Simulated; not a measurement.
# Magnetic state of EuAl4 from several starts

Does EuAl4 prefer parallel or opposed moments?

Method: PBE; plane-wave spin-polarised DFT, collinear, default PAW files, self-consistent single point.

The experiments to compare with:

“Charge density wave behavior and order-disorder in the antiferromagnetic metallic series Eu(Ga1-xAlx)4” (2018, arxiv:1804.02076) reports for EuAl4, tetragonal BaAl4-type, by magnetisation isotherms up to 7 T (self-flux grown single crystal, 1.8 K): moment (saturation moment per Eu2+) 7 μB [field-saturated moment, rounded value stated collectively for all compounds except x = 0 …].

In doubt: warnings of the run leave room for a lower electronic state (steps 3, 4, 5), so energies may not be the lowest and differences between runs may mislead; couplings from runs with rigid moments are approximate, which bears on exchange couplings and what follows from them.

## 1. Set-up

The structure is tetragonal, space group I4/mmm (No. 139). The conventional cell has a = 4.336 Å, b = 4.336 Å, c = 11.192 Å, α = 90.00°, β = 90.00°, γ = 90.00°. Nearest to Eu lie 16 Al at 3.32 to 3.54 Å. Al has 8 Al at 2.65 to 3.07 Å and 4 Eu at 3.54 Å nearest. Nearest to Al lie 5 Al at 2.56 to 2.65 Å and 4 Eu at 3.32 Å. Farther neighbours are not listed.

## 2. Start 1: ferro +

The density is converged from the given moments; the state reached depends on that start.

All moments start parallel, the simplest order.

The input, input.yaml:

```yaml
crystal:
  lattice:
    - [-2.16793605, 2.16793605, 5.59596076]
    - [2.16793605, -2.16793605, 5.59596076]
    - [2.16793605, 2.16793605, -5.59596076]
  atoms:
    - { symbol: Eu, position: [0.0, 0.0, 0.0], spin: 7.0 }
    - { symbol: Al, position: [0.75, 0.25, 0.5] }
    - { symbol: Al, position: [0.25, 0.75, 0.5] }
    - { symbol: Al, position: [0.61421814, 0.61421814, 0.0] }
    - { symbol: Al, position: [0.38578186, 0.38578186, 0.0] }
magnetization:
  spin_polarized: true
kpoints:
  mp_grid: { grid: [14, 14, 14] }
hamiltonian:
  xc: pbe
scf:
  occupations: { method: fermi_dirac, width: 0.05 }
checkpoint:
  write: ground.run
  compress: false
  write_wavefunctions: false
  write_every: 100000
```

On the command line:

```sh
dft run input.yaml --threads 4 --pin off --max-ram 8192MiB --backend cpu --events-out ev --progress --plain --runs-dir out
```

Numbers of over 12 decimals in the logs are rounded to 6 here.

The program printed:

```text
basis.fft_grid_basis auto: the FFT boxes are laid along the combinations [[1, 0, 1], [0, 1, 1], [0, 0, 1]] of the cell's own vectors, 4.336, 4.336 and 6.381 Å long. The dense box has 30×30×45 points. Along the cell's own vectors, as sized, it would have 45×45×45, 2.25 times as many. Of the 16 symmetry operations that the crystal satisfies within crystal.symmetry.tolerance (time reversal apart; of a slab, those that k [...]
Engine: dft, aarch64-unknown-linux-gnu
Pseudopotentials: kind: paw
Pseudopotential: Eu, paw, valence charge 17, recommended cutoff 420 eV (normal), Eu.paw
Pseudopotential: Al, paw, valence charge 3, recommended cutoff 420 eV (normal), Al.paw
Functional definition: PBE
  parameter kappa = 0.804
  parameter beta = 0.066725
  exchange = pbe_x(kappa = kappa, mu = beta*pi^2/3)
  correlation = pbe_c(beta = beta)
Crystal: 5 atoms, lattice volume = 105.203 Å³
Basis set: ecut = 420 eV, 2059 PW (Γ), FFT grids on a1+a3, a2+a3, a3
Bands: 23, of which v1, the nominal top of the filled ones, is band 15 counted from 1 (14 counted from 0)
Symmetry: 16 space group operations
Space group: I4/mmm (ITA 139), of the structure as read, at distance tolerance 4.7e-5 Å
Magnetic group: BNS 139.531 (UNI 1191), of the structure as read, at distance tolerance 4.7e-5 Å
k-points: 244 of 2744
Non-local potential: Eu, projectors of the file, l = 0: 3, l = 1: 2, l = 2: 2, l = 3: 3
Non-local potential: Al, projectors of the file, l = 0: 2, l = 1: 2, l = 2: 1
PAW form: soft (Blöchl's): semilocal exchange-correlation on the pseudo side does not see the compensation charge
PAW one-centre angular grid: Eu, 590 points (default); XC on 64 Gauss nodes
PAW one-centre angular grid: Al, 110 points (default); XC on 64 Gauss nodes
Initial density: superposition of atomic densities (chi_scale 0.1, normalization cell)
Starting moments: Σ|m| = 7 μB on 1 of 5 sites
Initial wavefunctions: pseudopotential atomic-orbital guess
Functional: x = pbe(κ = 0.804, μ = 0.219515), c = pbe(β = 0.066725)
iter 1 solved again at ethr=2.00e-3 eV; its pass at ethr=3.10e-3 eV (dr2=5.80e-1 eV) is discarded
SCF iter   1: F=—  HF=-10917.367679 eV  |F-HF|=—  |Δ(HF+E_count)|=         —  Δρ=2.29e-2 (↑2.29e-2 ↓1.67e-2)  dr2=5.80e-1  dr2_m=2.58e-1  M=6.786 μB ∫|m|=6.915 μB  β_m=0.30  ethr=2.00e-3  ⟨swp⟩=1.0  Hψ=75203  notcnv=0
Mixer restart at iter 1: flushing history
preconditioner: auto → Kerker (q_TF=auto, 2.201 Å⁻¹)  [metal: Δε(μ)=0.001 eV  Ē_g=5.606 eV  σ=0.050 eV  W_gap=0.01  n_scr=14 (ndim 8)  ℏωp=16.6 eV  f_vac=0.000  D(μ)=3.84/eV (n_scr^D=32)]
spin=Collinear: Kerker preconditioning applied to the charge; magnetization (m = ρ↑ − ρ↓) channel mixes plain (no charge-response kernel on spin).
SCF iter   2: F=—  HF=-10917.514482 eV  |F-HF|=—  |Δ(HF+E_count)|=   1.47e-1  Δρ=1.64e-2 (↑1.64e-2 ↓1.25e-2)  dr2=3.47e-1  dr2_m=1.27e-1  M=6.795 μB ∫|m|=6.941 μB  β_m=0.63  ethr=2.00e-3  ⟨swp⟩=2.6  Hψ=16856  notcnv=0  defer=1
SCF iter   3: F=—  HF=-10917.771989 eV  |F-HF|=—  |Δ(HF+E_count)|=   2.58e-1  Δρ=1.05e-2 (↑1.05e-2 ↓2.40e-3)  dr2=1.13e-1  dr2_m=2.82e-2  M=6.874 μB ∫|m|=7.070 μB  β_m=0.62  ethr=1.20e-3  ⟨swp⟩=2.9  Hψ=22499  notcnv=0  defer=5
SCF iter   4: F=—  HF=-10917.877211 eV  |F-HF|=—  |Δ(HF+E_count)|=   1.05e-1  Δρ=4.75e-3 (↑4.75e-3 ↓1.26e-3)  dr2=4.06e-2  dr2_m=4.22e-3  M=6.893 μB ∫|m|=7.101 μB  β_m=0.81  ethr=3.91e-4  ⟨swp⟩=3.3  Hψ=25971  notcnv=0  defer=104
SCF iter   5: F=—  HF=-10917.949067 eV  |F-HF|=—  |Δ(HF+E_count)|=   7.19e-2  Δρ=1.71e-3 (↑1.71e-3 ↓5.09e-4)  dr2=5.87e-3  dr2_m=6.38e-4  M=6.938 μB ∫|m|=7.153 μB  β_m=0.88  ethr=1.40e-4  ⟨swp⟩=3.5  Hψ=29283  notcnv=0  defer=592
SCF iter   6: F=—  HF=-10917.950453 eV  |F-HF|=—  |Δ(HF+E_count)|=   1.39e-3  Δρ=2.09e-4 (↑1.91e-4 ↓2.09e-4)  dr2=2.02e-4  dr2_m=4.42e-6  M=6.939 μB ∫|m|=7.153 μB  β_m=0.94  ethr=2.03e-5  ⟨swp⟩=2.4  Hψ=22309  notcnv=0  defer=828
SCF iter   7: F=—  HF=-10917.950444 eV  |F-HF|=—  |Δ(HF+E_count)|=   8.43e-6  Δρ=1.12e-4 (↑1.12e-4 ↓4.22e-5)  dr2=2.00e-5  dr2_m=2.60e-6  M=6.938 μB ∫|m|=7.151 μB  β_m=0.97  ethr=6.97e-7  ⟨swp⟩=2.4  Hψ=18726  notcnv=0  defer=828
SCF iter   8: F=—  HF=-10917.950464 eV  |F-HF|=—  |Δ(HF+E_count)|=   2.03e-5  Δρ=4.15e-5 (↑4.15e-5 ↓1.03e-5)  dr2=2.09e-6  dr2_m=4.44e-7  M=6.939 μB ∫|m|=7.152 μB  β_m=0.99  ethr=6.90e-8  ⟨swp⟩=2.0  Hψ=19936  notcnv=0  defer=831
SCF iter   9: F=—  HF=-10917.950466 eV  |F-HF|=—  |Δ(HF+E_count)|=   1.74e-6  Δρ=1.14e-5 (↑1.14e-5 ↓2.51e-6)  dr2=2.02e-7  dr2_m=3.08e-8  M=6.939 μB ∫|m|=7.152 μB  β_m=0.99  ethr=7.19e-9  ⟨swp⟩=2.0  Hψ=18353  notcnv=0  defer=829
SCF iter  10: F=—  HF=-10917.950466 eV  |F-HF|=—  |Δ(HF+E_count)|=   1.51e-7  Δρ=6.51e-7 (↑6.51e-7 ↓5.63e-7)  dr2=1.12e-9  dr2_m=1.35e-10  M=6.939 μB ∫|m|=7.152 μB  β_m=1.00  ethr=6.95e-10  ⟨swp⟩=2.0  Hψ=18392  notcnv=0  defer=829
SCF iter  11: F=-10917.950466 eV  HF=-10917.950466 eV  |F-HF|=3.42e-9  |Δ(HF+E_count)|=   1.64e-9  Δρ=1.83e-6 (↑1.83e-6 ↓1.64e-7)  dr2=3.76e-9  dr2_m=8.06e-10  M=6.939 μB ∫|m|=7.152 μB  ethr=3.86e-12  ⟨swp⟩=1.1  Hψ=31832  notcnv=0
SCF 1 converged in 11 iterations: F = -10917.950466 eV  dr2 = 3.76e-9
  greatest PAW one-centre occupation: 1.000 electrons in one spin orbital (limit 2), on the Eu atom at site 0 (counted from 0), in its partial waves of l = 0
SCF converged after 11 iterations
Magnetization: 6.9392 μB (17.9696 up, 11.0304 down)
Absolute magnetization: 7.1535 μB (∫|ρ↑−ρ↓|, with the PAW one-centre terms)
Spin contamination: 0.0793 ħ² per cell (⟨S²⟩ above its minimum at these occupations)
Per-site moments (μB) at R_I (Å): [(6.772015, 1.370220), (-0.018770, 1.092098), (-0.018770, 1.092098), (-0.00915329, 1.054614), (-0.00915329, 1.054614)]
Free energy (F): -10917.950466 eV
Harris-Foulkes:  -10917.950466 eV  (|F-HF|=3.42e-9)
Internal energy: -10917.934877 eV  (E = F + TS)
E sigma→0 (E₀):  -10917.942672 eV
Entropy (-TS):   -0.015589 eV (-3.118 meV/atom)
Fermi energy:    8.556202 eV
--- Per-component energies (eV) ---
  E_band       = -5.080576
  E_kinetic    = 443.917817
  E_local      = -2461.548325  (includes V_loc(G=0)·N_el)
  E_nonlocal   = 508.824457
  E_hartree    = 1027.518238
  E_xc         = -336.805088
  E_vxc        = -319.456028  (∫ρ·V_xc dr)
  E_paw        = -8254.232371  (= ΣΔE_a)
  E_vpaw       = -231.851112  (= ΣTr[D̂ρ^β])
  E_aug_tail   = -0.000009  (compensation charges beyond the density's cutoff)
  E_ewald      = -1845.609596
  E_smearing   = -0.015589  (= −TS)
  E_closure    = 0.000000  (closes the sum)
  Σ components = -10917.950466   (vs F -10917.950466, Δ=0.00e0)
```

Wall time 26 s (4 threads of Arm Neoverse V2, shared host); peak memory 1.1 GiB.

Site moment by atom:

```tsv
atom	site moment (μB)
Eu1	6.77
Al2	-0.02
Al3	-0.02
Al4	-0.01
Al5	-0.01
```

The run ends ferromagnetic, with moments up to 6.77 μB.

## 3. Order 2, typed as antiferro q=(0,0,1/2) +−

Wavevectors q are in fractions of the reciprocal vectors of the first cell as typed.

Now an order with opposed moments, at the same cutoff and smearing.

The cell is doubled to 10 atoms to hold this order.

input.yaml, the sections that differ from step 2:

```yaml
crystal:
  lattice:
    - [-2.16793605, 2.16793605, 5.59596076]
    - [2.16793605, -2.16793605, 5.59596076]
    - [4.3358721, 4.3358721, -11.19192152]
  atoms:
    - { symbol: Eu, position: [0.0, 0.0, 0.0], spin: 7.0 }
    - { symbol: Eu, position: [0.0, 0.0, 0.5], spin: -7.0 }
    - { symbol: Al, position: [0.75, 0.25, 0.25] }
    - { symbol: Al, position: [0.75, 0.25, 0.75] }
    - { symbol: Al, position: [0.25, 0.75, 0.25] }
    - { symbol: Al, position: [0.25, 0.75, 0.75] }
    - { symbol: Al, position: [0.61421814, 0.61421814, 0.0] }
    - { symbol: Al, position: [0.61421814, 0.61421814, 0.5] }
    - { symbol: Al, position: [0.38578186, 0.38578186, 0.0] }
    - { symbol: Al, position: [0.38578186, 0.38578186, 0.5] }
kpoints:
  mp_grid: { grid: [14, 14, 7] }
# magnetization, hamiltonian, scf, checkpoint: as in step 2
```

The program printed:

```text
[...]
Crystal: 10 atoms, lattice volume = 210.406 Å³
Basis set: ecut = 420 eV, 4141 PW (Γ)
Bands: 46, of which v1, the nominal top of the filled ones, is band 29 counted from 1 (28 counted from 0)
Symmetry: 8 space group operations
[...]
k-points: 228 of 1372
[...]
Starting moments: Σ|m| = 14 μB on 2 of 10 sites
Starting magnetic order: antiferromagnet; a translation exchanges its spin sublattices: spin-degenerate at every k-point
[...]
SCF iter  11: F=-21835.889935 eV  HF=-21835.889935 eV  |F-HF|=2.31e-8  |Δ(HF+E_count)|=   2.22e-8  Δρ=2.25e-6 (↑2.25e-6 ↓2.25e-6)  dr2=2.43e-8  dr2_m=4.89e-9  M=0.000 μB ∫|m|=14.192 μB  ethr=1.68e-11  ⟨swp⟩=16.5  Hψ=67365  notcnv=0
SCF 1 converged in 11 iterations: F = -21835.889935 eV  dr2 = 2.43e-8
[...]
WARN: an SCF from ferromagnetic starting moments (-7.00, -7.00, 0.00, 0.00, 0.00, 0.00, 0.00, 0.00, 0.00, 0.00 Bohr magnetons, atom by atom) was not made, by what the run has read of turns of its moments that order reads lower: the deck asks for what bars it, or types moments that do (magnetization.spin_polarized, in the input reference, names some of the keys), or the run goes by scf.lower_state_search: light, the default, which as a rule tries one only behind a close that has lost an order of both signs, or on which an open d or half-filled 4f shell of a PAW file has lost a moment that was set nearer to Hund's than to what is left; [rest of the remark cut]
SCF converged after 11 iterations
Magnetization: 0.0000 μB (29.0000 up, 29.0000 down)
Absolute magnetization: 14.1935 μB (∫|ρ↑−ρ↓|, with the PAW one-centre terms)
[...]
Per-site moments (μB) at R_I (Å): [(6.768403, 1.370220), (-6.768403, 1.370220), (-2.924568136345242e-17, 1.092098), (-3.481307317281547e-16, 1.092098), (-2.702435434410227e-16, 1.092098), (1.3632702257325967e-17, 1.092098), (0.00109223, 1.054614), (-0.00109223, 1.054614), (0.00109223, 1.054614), (-0.00109223, 1.054614)]
Free energy (F): -21835.889935 eV
[...]
Internal energy: -21835.857974 eV  (E = F + TS)
E sigma→0 (E₀):  -21835.873955 eV
Entropy (-TS):   -0.031962 eV (-3.196 meV/atom)
Fermi energy:    8.555209 eV
[...]
```

It took 66 s on 4 threads; peak memory 2.6 GiB.

Site moment by atom:

```tsv
atom	site moment (μB)
Eu1	6.77
Eu2	-6.77
Al3	0.00
Al4	0.00
Al5	0.00
Al6	0.00
Al7	0.00
Al8	0.00
Al9	0.00
Al10	0.00
```

The run ends antiferromagnetic, with moments up to 6.77 μB, 1.10 meV an atom above the first run in free energy.

## 4. Order 3, typed as antiferro q=(1/2,1/2,1/2) +−

The density is converged from the given moments; the state reached depends on that start.

This order needs a doubled cell of 10 atoms.

This run holds the same structure in another cell (a 6.381 → 12.762 Å, b 6.381 → 11.192 Å, c 12.762 → 4.336 Å, α 140.3 → 90.0°, β 140.3 → 70.1°, γ 57.4 → 28.7°).

input.yaml, the sections that differ from step 3:

```yaml
crystal:
  lattice:
    - [-4.3358721, 4.3358721, 11.19192152]
    - [0.0, 0.0, 11.19192152]
    - [0.0, 4.3358721, 0.0]
  atoms:
    - { symbol: Eu, position: [0.0, 0.0, 0.0], spin: 7.0 }
    - { symbol: Eu, position: [0.5, 0.0, 0.0], spin: -7.0 }
    - { symbol: Al, position: [0.0, 0.25, 0.5] }
    - { symbol: Al, position: [0.5, 0.25, 0.5] }
    - { symbol: Al, position: [0.5, 0.75, 0.5] }
    - { symbol: Al, position: [0.0, 0.75, 0.5] }
    - { symbol: Al, position: [0.0, 0.61421814, 0.0] }
    - { symbol: Al, position: [0.5, 0.61421814, 0.0] }
    - { symbol: Al, position: [0.0, 0.38578186, 0.0] }
    - { symbol: Al, position: [0.5, 0.38578186, 0.0] }
kpoints:
  mp_grid: { grid: [7, 14, 14] }
# magnetization, hamiltonian, scf, checkpoint: as in step 3
```

The program printed:

```text
[...]
Crystal: 10 atoms, lattice volume = 210.406 Å³
Basis set: ecut = 420 eV, 4133 PW (Γ)
Bands: 46, of which v1, the nominal top of the filled ones, is band 29 counted from 1 (28 counted from 0)
[... 1 set-up line left out ...]
[...]
k-points: 144 of 1372
[...]
Starting moments: Σ|m| = 14 μB on 2 of 10 sites
[...]
Free energy (F): -21835.888045 eV
[...]
Internal energy: -21835.857049 eV  (E = F + TS)
E sigma→0 (E₀):  -21835.872547 eV
Entropy (-TS):   -0.030996 eV (-3.100 meV/atom)
Fermi energy:    8.546134 eV
[...]
[key lines of the parts left out:]
SCF converged after 11 iterations
Magnetization: 0.0000 μB (29.0000 up, 29.0000 down)
```

Wall time 43 s (4 threads); peak memory 1.9 GiB.

Site moment by atom:

```tsv
atom	site moment (μB)
Eu1	6.77
Eu2	-6.77
Al3	0.00
Al4	0.00
Al5	0.00
Al6	0.00
Al7	0.00
Al8	0.00
Al9	0.00
Al10	0.00
```

The run ends antiferromagnetic, with moments up to 6.77 μB, 1.29 meV an atom above the first run in free energy.

## 5. Start 4: antiferro q=(0,1/2,0) +−

This order needs a doubled cell of 10 atoms.

This run holds the same structure in another cell (a 12.762 → 6.381 Å, b 11.192 → 12.762 Å, c 4.336 → 6.381 Å, α 90.0 → 140.3°, β 70.1 → 140.3°, γ 28.7 → 57.4°).

input.yaml, the sections that differ from step 4:

```yaml
crystal:
  lattice:
    - [-2.16793605, 2.16793605, 5.59596076]
    - [4.3358721, -4.3358721, 11.19192152]
    - [2.16793605, 2.16793605, -5.59596076]
  atoms:
    - { symbol: Eu, position: [0.0, 0.0, 0.0], spin: 7.0 }
    - { symbol: Eu, position: [0.0, 0.5, 0.0], spin: -7.0 }
    - { symbol: Al, position: [0.75, 0.125, 0.5] }
    - { symbol: Al, position: [0.75, 0.625, 0.5] }
    - { symbol: Al, position: [0.25, 0.375, 0.5] }
    - { symbol: Al, position: [0.25, 0.875, 0.5] }
    - { symbol: Al, position: [0.61421814, 0.30710907, 0.0] }
    - { symbol: Al, position: [0.61421814, 0.80710907, 0.0] }
    - { symbol: Al, position: [0.38578186, 0.19289093, 0.0] }
    - { symbol: Al, position: [0.38578186, 0.69289093, 0.0] }
kpoints:
  mp_grid: { grid: [14, 7, 14] }
# magnetization, hamiltonian, scf, checkpoint: as in step 4
```

The program printed:

```text
[...]
Crystal: 10 atoms, lattice volume = 210.406 Å³
Basis set: ecut = 420 eV, 4115 PW (Γ), FFT grids on a1+a3, a2+2a3, a3
Bands: 46, of which v1, the nominal top of the filled ones, is band 29 counted from 1 (28 counted from 0)
Symmetry: 4 space group operations
[...]
k-points: 372 of 1372
[...]
Starting moments: Σ|m| = 14 μB on 2 of 10 sites
[...]
Free energy (F): -21835.879560 eV
[...]
Internal energy: -21835.847989 eV  (E = F + TS)
E sigma→0 (E₀):  -21835.863775 eV
Entropy (-TS):   -0.031572 eV (-3.157 meV/atom)
Fermi energy:    8.555820 eV
[...]
[key lines of the parts left out:]
SCF converged after 11 iterations
Magnetization: 0.0000 μB (29.0000 up, 29.0000 down)
```

Elapsed: 100 s, on 4 threads; peak memory 3.6 GiB.

The run ends antiferromagnetic, with moments up to 6.76 μB, 2.14 meV an atom above the first run in free energy.

## 6. Ranking

Lowest of the starts tried; no proof of the ground state. Ranking, by row:

```tsv
typed order	final state	order kept	energy over the lowest (meV an atom)	energy (meV a magnetic atom)	largest moment (μB)	net moment (μB a cell)	atoms
ferro +	ferromagnetic	yes	0	0	6.772	6.939	5
antiferro q=(0,0,1/2) +-	antiferromagnetic	yes	1.1	5.499	6.768	0	10
antiferro q=(1/2,1/2,1/2) +-	antiferromagnetic	yes	1.289	6.444	6.771	0	10
antiferro q=(0,1/2,0) +-	antiferromagnetic	yes	2.137	10.69	6.761	0	10
```

## 7. Check by the couplings

Couplings from a run on the lowest state (rigid moments), for some of the shells:

```tsv
pair	distance (Å)	mean J (meV)	range within the shell (meV)
Eu–Eu	4.34	0.542	0
Eu–Eu	6.13	0.456	0
Eu–Eu	6.38	0.312	0
Eu–Eu	8.67	-0.0330	0
Eu–Eu	8.85	0.105	0
Eu–Eu	9.70	-0.0122	0
```

With E = −Σ J e·e over ordered pairs, summed pair by pair out to 10.77 Å, the orders cost (meV a magnetic atom):

```tsv
typed order	self-consistent	from the couplings
ferro +	0.0	0.0
antiferro q=(0,0,1/2) +-	5.5	6.9
antiferro q=(1/2,1/2,1/2) +-	6.4	5.6
antiferro q=(0,1/2,0) +-	10.7	8.5
```

## 8. Summary of results

```
lowest state found                : ferromagnetic (typed ferro +)
largest site moment in that state : 6.77 μB
net moment a cell in that state   : 6.94 μB
next state                        : antiferromagnetic, 5.50 meV a magnetic atom higher
```

Of the runs that finished, the ferromagnetic state from the start «ferro +» lies lowest, with moments up to 6.77 μB, 5.5 meV a magnetic atom below the next, an antiferromagnetic state. The moments on Eu change by no more than 1 % between the orders, so they keep their size. A coupling run on the lowest state with moments reads a negative rotation (-0.10 meV a cell at q = (0.06, -0.06, 0.06) of its cell, a point of a coarse mesh), so another order, collinear or not, may lie lower; for orders in the ranking the self-consistent energies outweigh this reading. The couplings rank the orders otherwise than the self-consistent runs; why was not tested.

Caveats: Only free energies at a smearing of 0.05 eV are compared; with states at the Fermi level the differences shift at zero width. Only the starts of this study were tried; further patterns, canted and longer-period orders are not in the ranking. Computed site moments are spin alone, and a bulk measurement is set against the net moment of the parallel state; measured ones hold the orbital part as well. The cell is a computed entry of a database, at its computed volume; whether it is the phase that this substance takes at low temperature was not checked, so the results belong to this structure alone. Without a U the 4f levels lie too near the Fermi level, which distorts moments, couplings and any orbital moment. The 4f shell is half filled, so it carries no orbital moment to first order.

Calculation against experiment:

```
                                     quantity  measured            PBE
moment (net of the parallel state, a Eu) (μB)         7  6.94 (-0.9 %)
```

Measured values from arxiv:1804.02076 (2018).

**Verdict.** The moment is off by -0.9 %. No cell relaxation is part of this session.

[Logs and program files are shortened in this print: banners, set-up blocks, solver, clock and traceback lines can be left out without a mark of their own.]

[Logs are printed without paths, hosts, clocks, repeated set-up lines and the standing remarks that a program may print on its own settings, such as how far it seeks lower states.]

[Hosts, paths, dates, database ids (printed as entryN), source tags and the programs' standing remarks are cut or masked in the printed files.]

[Where a cell is said to come from a database of computed structures, the database is the Materials Project.]
